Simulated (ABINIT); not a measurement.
# BN (R3m): G0W0 in ABINIT against the plane-wave cutoff

How does the gap of BN (R3m) converge in the plane-wave cutoff?

Calculated with ABINIT 10.8.3; LDA and many-body steps on it, plane waves.

## (1) Set-up

The structure is trigonal, space group R3m (No. 160). Conventional cell: a = 2.502 Å, b = 2.502 Å, c = 10.119 Å, α = 90.00°, β = 90.00°, γ = 120.00°. Nearest to B lie 3 N at 1.44 Å. Nearest to N lie 3 B at 1.44 Å. Farther neighbours and most contacts between anions are not listed.

As a file:

```cif
data_structure
_symmetry_space_group_name_H-M 'P 1'
_symmetry_Int_Tables_number 1
_cell_length_a 3.6693
_cell_length_b 3.6693
_cell_length_c 3.6693
_cell_angle_alpha 39.872
_cell_angle_beta 39.872
_cell_angle_gamma 39.872
_cell_volume 18.29
loop_
_atom_site_label
_atom_site_type_symbol
_atom_site_fract_x
_atom_site_fract_y
_atom_site_fract_z
_atom_site_occupancy
B1 B 0.99967 0.99967 0.99967 1
N2 N 0.33276 0.33276 0.33276 1
```

The cell and positions are those that the Materials Project relaxed with its own functionals (PBE, PBE+U or r2SCAN), kept fixed. This is not the form that BN usually takes at ambient conditions.

## (2) Empty states on the mesh, 6×6×6 mesh, 41 bands

This step: ABINIT 10.8.3; DFT, LDA, plane waves, norm-conserving pseudopotentials.

The sums over transitions need many empty states on a uniform mesh; this step solves for them.

Contents of run.abi:

```
acell 3*1.0 Angstrom
rprim 
  1.251121783212 0.722335498301 3.372934403305
  -1.251121783212 0.722335498301 3.372934403305
  -0.000000000000 -1.444670996678 3.372934403289
ntypat 2
znucl 5 7
natom 2
typat 1 2
xred 
  0.999671200000 0.999671200000 0.999671200000
  0.332761800000 0.332761800000 0.332761800000
pp_dirpath "pseudos"
pseudos "B.upf, N.upf"
ecut 36
ngkpt 6 6 6
nshiftk 1
shiftk 0 0 0
kptopt 1
chksymbreak 0
irdden 1
istwfk *1
nband 41
prtvol 0
optdriver 6
gwr_task "HDIAGO"
paral_kgb 0
occopt 1
indata_prefix "in"
outdata_prefix "out"
tmpdata_prefix "tmp"
```

Run with:

```console
> OMP_NUM_THREADS=1 mpirun -n 4 abinit run.abi > log
```

Numbers of over 12 decimals in the logs are rounded to 6 here.

The log of the run:

```text
.Version 10.8.3 of ABINIT. v10.8.2 released Aug 2026.

 Symmetries : space group R3 m (#160); Bravais hR (rhombohedral)
[... echo of the input left out ...]
== DATASET  1 ==================================================================
-   mpi_nproc: 4, omp_nthreads: 1 (-1 if OMP is not activated)

--- !DatasetInfo
iteration_state: {dtset: 1, }
dimensions: {natom: 2, nkpt: 32, mband: 41, nsppol: 1, nspinor: 1, nspden: 1, mpw: 1289, }
cutoff_energies: {ecut:  36.0, pawecutdg:  -1.0, }
[...]
Indirect band gap semiconductor
 Fundamental gap:     4.132 (eV)
   VBM:     2.395 (eV) at k: [-3.3333E-01,  3.3333E-01,  0.0000E+00]
   CBM:     6.527 (eV) at k: [ 5.0000E-01,  5.0000E-01,  0.0000E+00]
 Direct gap:         4.588 (eV) at k: [-3.3333E-01,  3.3333E-01,  0.0000E+00]

== END DATASET(S) ==============================================================
================================================================================

 -outvars: echo values of variables after computation  --------
           etotal      0.0000000000E+00
            nband          41
             nkpt          32
          spgroup         160
 [... the other variables as echoed above ...]

 Calculation completed.
```

It took 18 s on 4 MPI ranks of Arm Neoverse V2, shared host; peak memory 0.62 GiB; 72 s of CPU time.

Numbers from this step:

- gap: 4.132 eV
- k of the valence top: -0.3333, 0.3333, 0
- k of the conduction bottom: 0.5, 0.5, 0
- least direct gap: 4.588 eV
- k points computed: 32
- lowest point of the top converged band, above the valence top: 68.0565 eV

On this mesh the gap is 4.132 eV.

The density comes from a self-consistent run that is not shown.

## (3) Empty states on the mesh, 6×6×6 mesh, 16 bands

run.abi: that of step 2 with these lines changed.

```diff
@@ -14,3 +14,3 @@
 pseudos "B.upf, N.upf"
-ecut 36
+ecut 22
 ngkpt 6 6 6
@@ -20,10 +20,10 @@
 chksymbreak 0
+iscf -2
 irdden 1
 istwfk *1
-nband 41
+nband 16
+nbdbuf 4
+tolwfr 1e-09
+nstep 60
 prtvol 0
-optdriver 6
-gwr_task "HDIAGO"
-paral_kgb 0
-occopt 1
 indata_prefix "in"
```

The log of the run:

```text
.Version 10.8.3 of ABINIT. v10.8.2 released Aug 2026.

 Symmetries : space group R3 m (#160); Bravais hR (rhombohedral)
[... echo of the input left out ...]
== DATASET  1 ==================================================================
-   mpi_nproc: 4, omp_nthreads: 1 (-1 if OMP is not activated)

--- !DatasetInfo
iteration_state: {dtset: 1, }
dimensions: {natom: 2, nkpt: 32, mband: 16, nsppol: 1, nspinor: 1, nspden: 1, mpw: 619, }
cutoff_energies: {ecut:  22.0, pawecutdg:  -1.0, }
[...]
kpt#   1, nband= 16, wtk=  0.00463, kpt=  0.0000  0.0000  0.0000 (reduced coord)
  -0.55928   -0.06555    0.04341    0.04341    0.26782    0.52027    0.52027    0.57091
   0.63280    1.03179    1.10074    1.15904    1.15904    1.24882    1.24882    1.41926
 prteigrs : prtvol=0 or 1, do not print more k-points.

== END DATASET(S) ==============================================================
================================================================================

 -outvars: echo values of variables after computation  --------
            nband          16
             nkpt          32
          spgroup         160
 [... the other variables as echoed above ...]

 Calculation completed.
```

It took 2.5 s on 4 MPI ranks; peak memory 0.07 GiB; 9.9 s of CPU time.

This step gave:

- gap: 4.124 eV
- k of the valence top: -0.1667, 0.5, 0.1667
- k of the conduction bottom: 0.5, 0.5, 0
- least direct gap: 4.597 eV
- k points computed: 32
- lowest point of the top converged band, above the valence top: 23.54 eV

On this mesh the gap is 4.124 eV.

## (4) Empty states on the mesh, 6×6×6 mesh, 16 bands

run.abi: that of step 3 with these lines changed.

```diff
@@ -14,3 +14,3 @@
 pseudos "B.upf, N.upf"
-ecut 22
+ecut 29
 ngkpt 6 6 6
```

The log of the run:

```text
.Version 10.8.3 of ABINIT. v10.8.2 released Aug 2026.

 Symmetries : space group R3 m (#160); Bravais hR (rhombohedral)
[... echo of the input left out ...]
== DATASET  1 ==================================================================
-   mpi_nproc: 4, omp_nthreads: 1 (-1 if OMP is not activated)

--- !DatasetInfo
iteration_state: {dtset: 1, }
dimensions: {natom: 2, nkpt: 32, mband: 16, nsppol: 1, nspinor: 1, nspden: 1, mpw: 932, }
cutoff_energies: {ecut:  29.0, pawecutdg:  -1.0, }
[...]
kpt#   1, nband= 16, wtk=  0.00463, kpt=  0.0000  0.0000  0.0000 (reduced coord)
  -0.55740   -0.06634    0.04047    0.04047    0.26752    0.51751    0.51751    0.56497
   0.63320    1.03165    1.09715    1.15894    1.15894    1.24832    1.24832    1.41736
 prteigrs : prtvol=0 or 1, do not print more k-points.

== END DATASET(S) ==============================================================
================================================================================

 -outvars: echo values of variables after computation  --------
            nband          16
             nkpt          32
          spgroup         160
 [... the other variables as echoed above ...]

 Calculation completed.
```

It took 3.1 s on 4 MPI ranks; peak memory 0.24 GiB.

This step gave:

| Item | Value |
| --- | --- |
| gap | 4.134 eV |
| k of the valence top | -0.3333, 0.3333, 0 |
| k of the conduction bottom | 0.5, 0.5, 0 |
| least direct gap | 4.592 eV |
| k points computed | 32 |
| lowest point of the top converged band, above the valence top | 23.53 eV |

On this mesh the gap is 4.134 eV.

## (5) Empty states on the mesh, 6×6×6 mesh, 16 bands

run.abi: that of step 4 with these lines changed.

```diff
@@ -14,3 +14,3 @@
 pseudos "B.upf, N.upf"
-ecut 29
+ecut 45
 ngkpt 6 6 6
```

The log of the run:

```text
.Version 10.8.3 of ABINIT. v10.8.2 released Aug 2026.

 Symmetries : space group R3 m (#160); Bravais hR (rhombohedral)
[... echo of the input left out ...]
== DATASET  1 ==================================================================
-   mpi_nproc: 4, omp_nthreads: 1 (-1 if OMP is not activated)

--- !DatasetInfo
iteration_state: {dtset: 1, }
dimensions: {natom: 2, nkpt: 32, mband: 16, nsppol: 1, nspinor: 1, nspden: 1, mpw: 1795, }
cutoff_energies: {ecut:  45.0, pawecutdg:  -1.0, }
[...]
kpt#   1, nband= 16, wtk=  0.00463, kpt=  0.0000  0.0000  0.0000 (reduced coord)
  -0.55708   -0.06642    0.04024    0.04024    0.26749    0.51688    0.51688    0.56382
   0.63332    1.03164    1.09638    1.15891    1.15891    1.24824    1.24824    1.41697
 prteigrs : prtvol=0 or 1, do not print more k-points.

== END DATASET(S) ==============================================================
================================================================================

 -outvars: echo values of variables after computation  --------
            nband          16
             nkpt          32
          spgroup         160
 [... the other variables as echoed above ...]

 Calculation completed.
```

The job ended after 5.6 s (4 MPI ranks; peak memory 0.26 GiB; 22 s of CPU time).

This step gave:

```yaml
gap: 4.132 eV
k_of_the_valence_top: -0.3333, 0.3333, 0
k_of_the_conduction_bottom: 0.5, 0.5, 0
least_direct_gap: 4.587 eV
k_points_computed: 32
lowest_point_of_the_top_converged_band_above_the_valence_top: 23.53 eV
```

On this mesh the gap is 4.132 eV.

## (6) Screening, 6×6×6 mesh, 12 bands, screening to 106.1 eV

The RPA dielectric matrix is built and inverted for each q.

This step: RPA screening on LDA, plane waves, norm-conserving pseudopotentials.

run.abi: that of step 5 with these lines changed.

```diff
@@ -14,3 +14,3 @@
 pseudos "B.upf, N.upf"
-ecut 45
+ecut 22
 ngkpt 6 6 6
@@ -20,10 +20,11 @@
 chksymbreak 0
-iscf -2
-irdden 1
 istwfk *1
-nband 16
-nbdbuf 4
-tolwfr 1e-09
-nstep 60
-prtvol 0
+occopt 1
+irdwfk 1
+optdriver 3
+nband 12
+ecuteps 3.9
+inclvkb 2
+awtr 1
+symchi 1
 indata_prefix "in"
```

The log of the run:

```text
.Version 10.8.3 of ABINIT. v10.8.2 released Aug 2026.

 Symmetries : space group R3 m (#160); Bravais hR (rhombohedral)
[... echo of the input left out ...]
== DATASET  1 ==================================================================
-   mpi_nproc: 4, omp_nthreads: 1 (-1 if OMP is not activated)

--- !DatasetInfo
iteration_state: {dtset: 1, }
dimensions: {natom: 2, nkpt: 32, mband: 12, nsppol: 1, nspinor: 1, nspden: 1, mpw: 619, }
cutoff_energies: {ecut:  22.0, pawecutdg:  -1.0, }
electrons: {nelect:   8.00000000E+00, charge:   0.00000000E+00, occopt:   1.00000000E+00, tsmear:   1.00000000E-02, }

 SCREENING: Calculation of the susceptibility and dielectric matrices

 Based on a program developped by R.W. Godby, V. Olevano, G. Onida, and L. Reining.
 Incorporated in ABINIT by V. Olevano, G.-M. Rignanese, and M. Torrent.
.Using double precision arithmetic ; gwpc =  8

[... cell and pseudopotentials left out ...]
--------------------------------------------------------------------------------

 ==== K-mesh for the wavefunctions ====
 Number of points in the irreducible wedge :    32
[... list of points left out ...]
 Together with  6 symmetry operations and time-reversal symmetry
 yields   216 points in the full Brillouin Zone.

 ==== Q-mesh for the screening function ====
 Number of points in the irreducible wedge :    32
[... list of points left out ...]
 Together with  6 symmetry operations and time-reversal symmetry
 yields   216 points in the full Brillouin Zone.

 setmesh: FFT mesh size selected  =    24x   24x   24
          total number of points  =        13824

 vcoul_init : cutoff-mode = AUXILIARY_FUNCTION
 q-points for optical limit:   1
     1)      0.000010    0.000020    0.000030

- screening: taking advantage of time-reversal symmetry
- Maximum band index for partially occupied states nbvw = 4
- Remaining bands to be divided among processors   nbcw = 8
- Number of bands treated by each node ~2

 Number of electrons calculated from density =    8.0000; Expected =    8.0000
 average of density, n =  0.064818
 r_s =    1.5443
 omega_plasma =   24.5586 [eV]

 calculating chi0 at frequencies [eV] :
  1    0.000000E+00    0.000000E+00
  2    0.000000E+00    2.455859E+01

--------------------------------------------------------------------------------
  q-point number  1        q = ( 0.000000, 0.000000, 0.000000) [r.l.u.]
--------------------------------------------------------------------------------
[... chi0 elements left out ...]
 For q-point:  0.000010 0.000020 0.000030
  dielectric constant =   3.8890
  dielectric constant without local fields =   4.1837

  Average fulfillment of the sum rule on Im[epsilon] for q-point    1 :     23.72  [%]
[... wings left out ...]
  q-point number  2        q = ( 0.166667, 0.000000, 0.000000) [r.l.u.]
--------------------------------------------------------------------------------
[... chi0 elements left out ...]
  Average fulfillment of the sum rule on Im[epsilon] for q-point    2 :     67.69  [%]

 [... 30 further q-points ...]
```

Run time: 7.6 s. Hardware: 4 MPI ranks; peak memory 0.43 GiB.

Numbers from this step:

```yaml
eps_infinity_with_local_fields_on_this_mesh_along_the_program_s_q_direction: 3.889
the_same_without_local_fields: 4.184
plasma_frequency: 24.56 eV
plane_waves_in_the_screening_matrix: 41
```

Local fields lower ε∞ by 7 %.

## (7) 22 Ha

This step: G0W0 on LDA, plane waves, norm-conserving pseudopotentials.

run.abi: that of step 6 with these lines changed.

```diff
@@ -23,8 +23,21 @@
 irdwfk 1
-optdriver 3
+optdriver 4
 nband 12
+gwcalctyp 0
+ecutsigx 22
+symsigma 1
+nkptgw 4
+kptgw 
+  -0.1666666667 0.5000000000 0.1666666667
+  0.5000000000 0.5000000000 0.0000000000
+  -0.3333333333 0.3333333333 0.0000000000
+  0.0000000000 0.0000000000 0.0000000000
+bdgw 
+  3 6
+  3 6
+  3 6
+  3 7
 ecuteps 3.9
-inclvkb 2
-awtr 1
-symchi 1
+irdscr 1
+ppmodel 1
 indata_prefix "in"
```

The log of the run:

```text
.Version 10.8.3 of ABINIT. v10.8.2 released Aug 2026.

 Symmetries : space group R3 m (#160); Bravais hR (rhombohedral)
[... echo of the input left out ...]
== DATASET  1 ==================================================================
-   mpi_nproc: 4, omp_nthreads: 1 (-1 if OMP is not activated)

--- !DatasetInfo
iteration_state: {dtset: 1, }
dimensions: {natom: 2, nkpt: 32, mband: 12, nsppol: 1, nspinor: 1, nspden: 1, mpw: 619, }
cutoff_energies: {ecut:  22.0, pawecutdg:  -1.0, }
electrons: {nelect:   8.00000000E+00, charge:   0.00000000E+00, occopt:   1.00000000E+00, tsmear:   1.00000000E-02, }

 SIGMA: Calculation of the GW corrections

 Based on a program developped by R.W. Godby, V. Olevano, G. Onida, and L. Reining.
 Incorporated in ABINIT by V. Olevano, G.-M. Rignanese, and M. Torrent.
.Using double precision arithmetic ; gwpc =  8

[... cell and pseudopotentials left out ...]
--------------------------------------------------------------------------------

 ==== K-mesh for the wavefunctions ====
 Number of points in the irreducible wedge :    32
[... list of points left out ...]
 Together with  6 symmetry operations and time-reversal symmetry
 yields   216 points in the full Brillouin Zone.

 ==== Q-mesh for screening function ====
 Number of points in the irreducible wedge :    32
[... list of points left out ...]
 Together with  6 symmetry operations and time-reversal symmetry
 yields   216 points in the full Brillouin Zone.

 vcoul_init : cutoff-mode = AUXILIARY_FUNCTION
 q-points for optical limit:   1
     1)      0.000010    0.000020    0.000030
 setmesh: FFT mesh size selected  =    30x   30x   30
          total number of points  =        27000

 Number of electrons calculated from density =    8.0000; Expected =    8.0000
 average of density, n =  0.064818
 r_s =    1.5443
 omega_plasma =   24.5586 [eV]

 === KS Band Gaps ===
  >>>> For spin  1
   Minimum direct gap =   4.5973 [eV], located at k-point      :  -0.1667  0.5000  0.1667
   Fundamental gap    =   4.1238 [eV], Top of valence bands at :  -0.1667  0.5000  0.1667
                                       Bottom of conduction at :   0.5000  0.5000  0.0000
 SIGMA fundamental parameters:
 PLASMON POLE MODEL  1
 number of plane-waves for SigmaX                  595
 number of plane-waves for SigmaC and W             41
 number of plane-waves for wavefunctions           595
 number of bands                                    12
 number of independent spin polarizations            1
 number of spinorial components                      1
 number of k-points in IBZ                          32
 number of q-points in IBZ                          32
 number of symmetry operations                       6
 number of k-points in BZ                          216
 number of q-points in BZ                          216
 number of frequencies for dSigma/dE                 9
 frequency step for dSigma/dE [eV]                0.25
 number of omega for Sigma on real axis              0
 max omega for Sigma on real axis  [eV]           0.00
 zcut for avoiding poles [eV]                     0.10

 EPSILON^-1 parameters (SCR file):
 dimension of the eps^-1 matrix on file             41
 dimension of the eps^-1 matrix used                41
 number of plane-waves for wavefunctions           595
 number of bands                                    12
 number of q-points in IBZ                          32
 number of frequencies                               2
 number of real frequencies                          1
 number of imag frequencies                          1

 matrix elements of self-energy operator (all in [eV])

 Perturbative Calculation

--- !SelfEnergy_ee
iteration_state: {dtset: 1, }
kpoint     : [  -0.167,    0.500,    0.167, ]
spin       : 1
KS_gap     :    4.597
QP_gap     :    6.447
Delta_QP_KS:    1.850
data: !SigmaeeData |
     Band     E0 <VxcDFT>   SigX SigC(E0)      Z dSigC/dE  Sig(E)    E-E0       E
        3  -4.652 -15.944 -22.763   5.263   0.776  -0.289 -17.151  -1.206  -5.859
        4   2.448 -16.338 -19.797   3.313   0.808  -0.237 -16.457  -0.118   2.330
        5   7.045 -11.188  -5.728  -3.381   0.832  -0.201  -9.457   1.731   8.777
        6  14.235  -9.277  -3.571  -3.631   0.844  -0.185  -7.526   1.750  15.985

--- !SelfEnergy_ee
iteration_state: {dtset: 1, }
kpoint     : [   0.500,    0.500,    0.000, ]
spin       : 1
KS_gap     :    5.342
QP_gap     :    7.299
Delta_QP_KS:    1.957
data: !SigmaeeData |
     Band     E0 <VxcDFT>   SigX SigC(E0)      Z dSigC/dE  Sig(E)    E-E0       E
        3  -1.718 -17.212 -22.762   4.753   0.798  -0.254 -17.848  -0.636  -2.354
        4   1.229 -15.134 -18.978   3.420   0.806  -0.241 -15.476  -0.342   0.887
[...]
--- !SelfEnergy_ee
iteration_state: {dtset: 1, }
kpoint     : [  -0.333,    0.333,    0.000, ]
spin       : 1
KS_gap     :    4.597
QP_gap     :    6.439
Delta_QP_KS:    1.841
data: !SigmaeeData |
     Band     E0 <VxcDFT>   SigX SigC(E0)      Z dSigC/dE  Sig(E)    E-E0       E
[...]
--- !SelfEnergy_ee
iteration_state: {dtset: 1, }
kpoint     : [   0.000,    0.000,    0.000, ]
spin       : 1
KS_gap     :    6.107
QP_gap     :    7.604
Delta_QP_KS:    1.497
data: !SigmaeeData |
     Band     E0 <VxcDFT>   SigX SigC(E0)      Z dSigC/dE  Sig(E)    E-E0       E
[...]
5   7.288  -8.998  -4.376  -3.278   0.854  -0.171  -7.849   1.148   8.436
        6  14.157 -14.365  -7.391  -3.513   0.839  -0.192 -11.461   2.903  17.060
        7  14.157 -14.365  -7.391  -3.513   0.839  -0.192 -11.461   2.903  17.060

== END DATASET(S) ==============================================================
================================================================================

 -outvars: echo values of variables after computation  --------
           etotal      0.0000000000E+00
            nband          12
             nkpt          32
          spgroup         160
 [... the other variables as echoed above ...]

 Calculation completed.
```

Elapsed: 2.9 s, on 4 MPI ranks; peak memory 0.12 GiB; 11 s of CPU time.

This step gave:

| Item | Value |
| --- | --- |
| G0W0 gap on the mesh | 5.856 eV |
| starting gap on the mesh | 4.124 eV |
| k of the valence top | -0.1667, 0.5, 0.1667 |
| k of the conduction bottom | 0.5, 0.5, 0 |
| Z at the valence top | 0.808 |
| Z at the conduction bottom | 0.84 |
| least direct G0W0 gap on the computed points | 6.438 eV |

[end of part 1 of 2]

[Paths, hosts, dates, memory and timing lines, banners, echoed tables and standing remarks are left out of the program output.]

[Logs are printed without paths, hosts, clocks, repeated set-up lines and the standing remarks that a program may print on its own settings, such as how far it seeks lower states.]

[Runs of the session that timed out or met a known fault of the program may be left out.]

[Hosts, paths, dates, database ids (printed as entryN), source tags and the programs' standing remarks are cut or masked in the printed files.]

[G0W0 gaps are taken among the corrected bands and points alone; a level outside them can change the order at an edge.]

[Where the unnamed code stands beside ABINIT at settings called matched, ABINIT's density can come from a denser mesh and the files from another edition; pairs whose starting gaps differed by over 0.03 eV were left out, so agreement reads better than it is.]
